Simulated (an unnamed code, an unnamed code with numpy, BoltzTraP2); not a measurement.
```json
{"subject": "CuCl: polar coupling, polarons and model mobilities", "lattice_ang": [[3.7165, 0.0, 0.0], [-1.8582, 3.2186, -0.0], [0.0, 0.0, 6.1843]], "atoms": [["Cu", 0.3333, 0.6667, 0.0087], ["Cu", 0.6667, 0.3333, 0.5087], ["Cl", 0.3333, 0.6667, 0.3763], ["Cl", 0.6667, 0.3333, 0.8763]], "method": "DFT PBEsol, scalar-relativistic, plane waves, PAW", "program": "unnamed code and the unnamed code with numpy post-processing", "settings_of_one_run": "cutoff 420 eV, 12×12×6 k-mesh, fixed occupations", "cost": "3 runs, 3.2 min in all on 2 threads of Intel Xeon 6975P-C (Granite Rapids), shared host (the runs of this entry)", "notes": "The continuum model cannot tell whether a carrier traps itself on a few atoms, as holes do in many halides and oxides. Two models stand side by side: the polaron model dresses the carrier and counts polar modes alone, while the relaxation-time model keeps the bare mass and adds acoustic and impurity scattering, so their mobilities need not agree. Hellwarth’s formula also reads low where kT is well under the phonon energy, by about 3kT/2ħω. These are closed-form models on parabolic, isotropic bands, good for trends. They leave out intervalley, optical deformation and piezoelectric scattering, so where polar coupling is weak the mobilities can be several times too high, for holes up to ten times. Semilocal functionals usually give gaps that are too small, and light masses that are too light along with them.", "results": {"electron_polaron": "α = 0.537, binding 13.6 meV, Hellwarth mobility (polar modes) 307 cm²/Vs at 300 K", "hole_polaron": "α = 1.65, binding 42.4 meV, Hellwarth mobility (polar modes) 8.08 cm²/Vs at 300 K", "electron_mobility_model_300_k_1e17_cm_minus3": "293 cm²/Vs", "hole_mobility_model_300_k_1e17_cm_minus3": "9.32 cm²/Vs", "electron_hydrogenic_level": "50.3 meV, effective-mass donor or acceptor, conductivity mass and static constant", "electron_bohr_radius": "19 Å", "froehlich_estimate_of_the_gap_shift": "-54.8 meV, zero-point, weak-coupling estimate"}}
```

[Launcher and loader lines and one remark on files are left out of these logs.]

[Logs are printed without paths, hosts, clocks, repeated set-up lines and the standing remarks that a program may print on its own settings, such as how far it seeks lower states.]

[Hosts, paths, dates, database ids (printed as entryN), source tags and the programs' standing remarks are cut or masked in the printed files.]
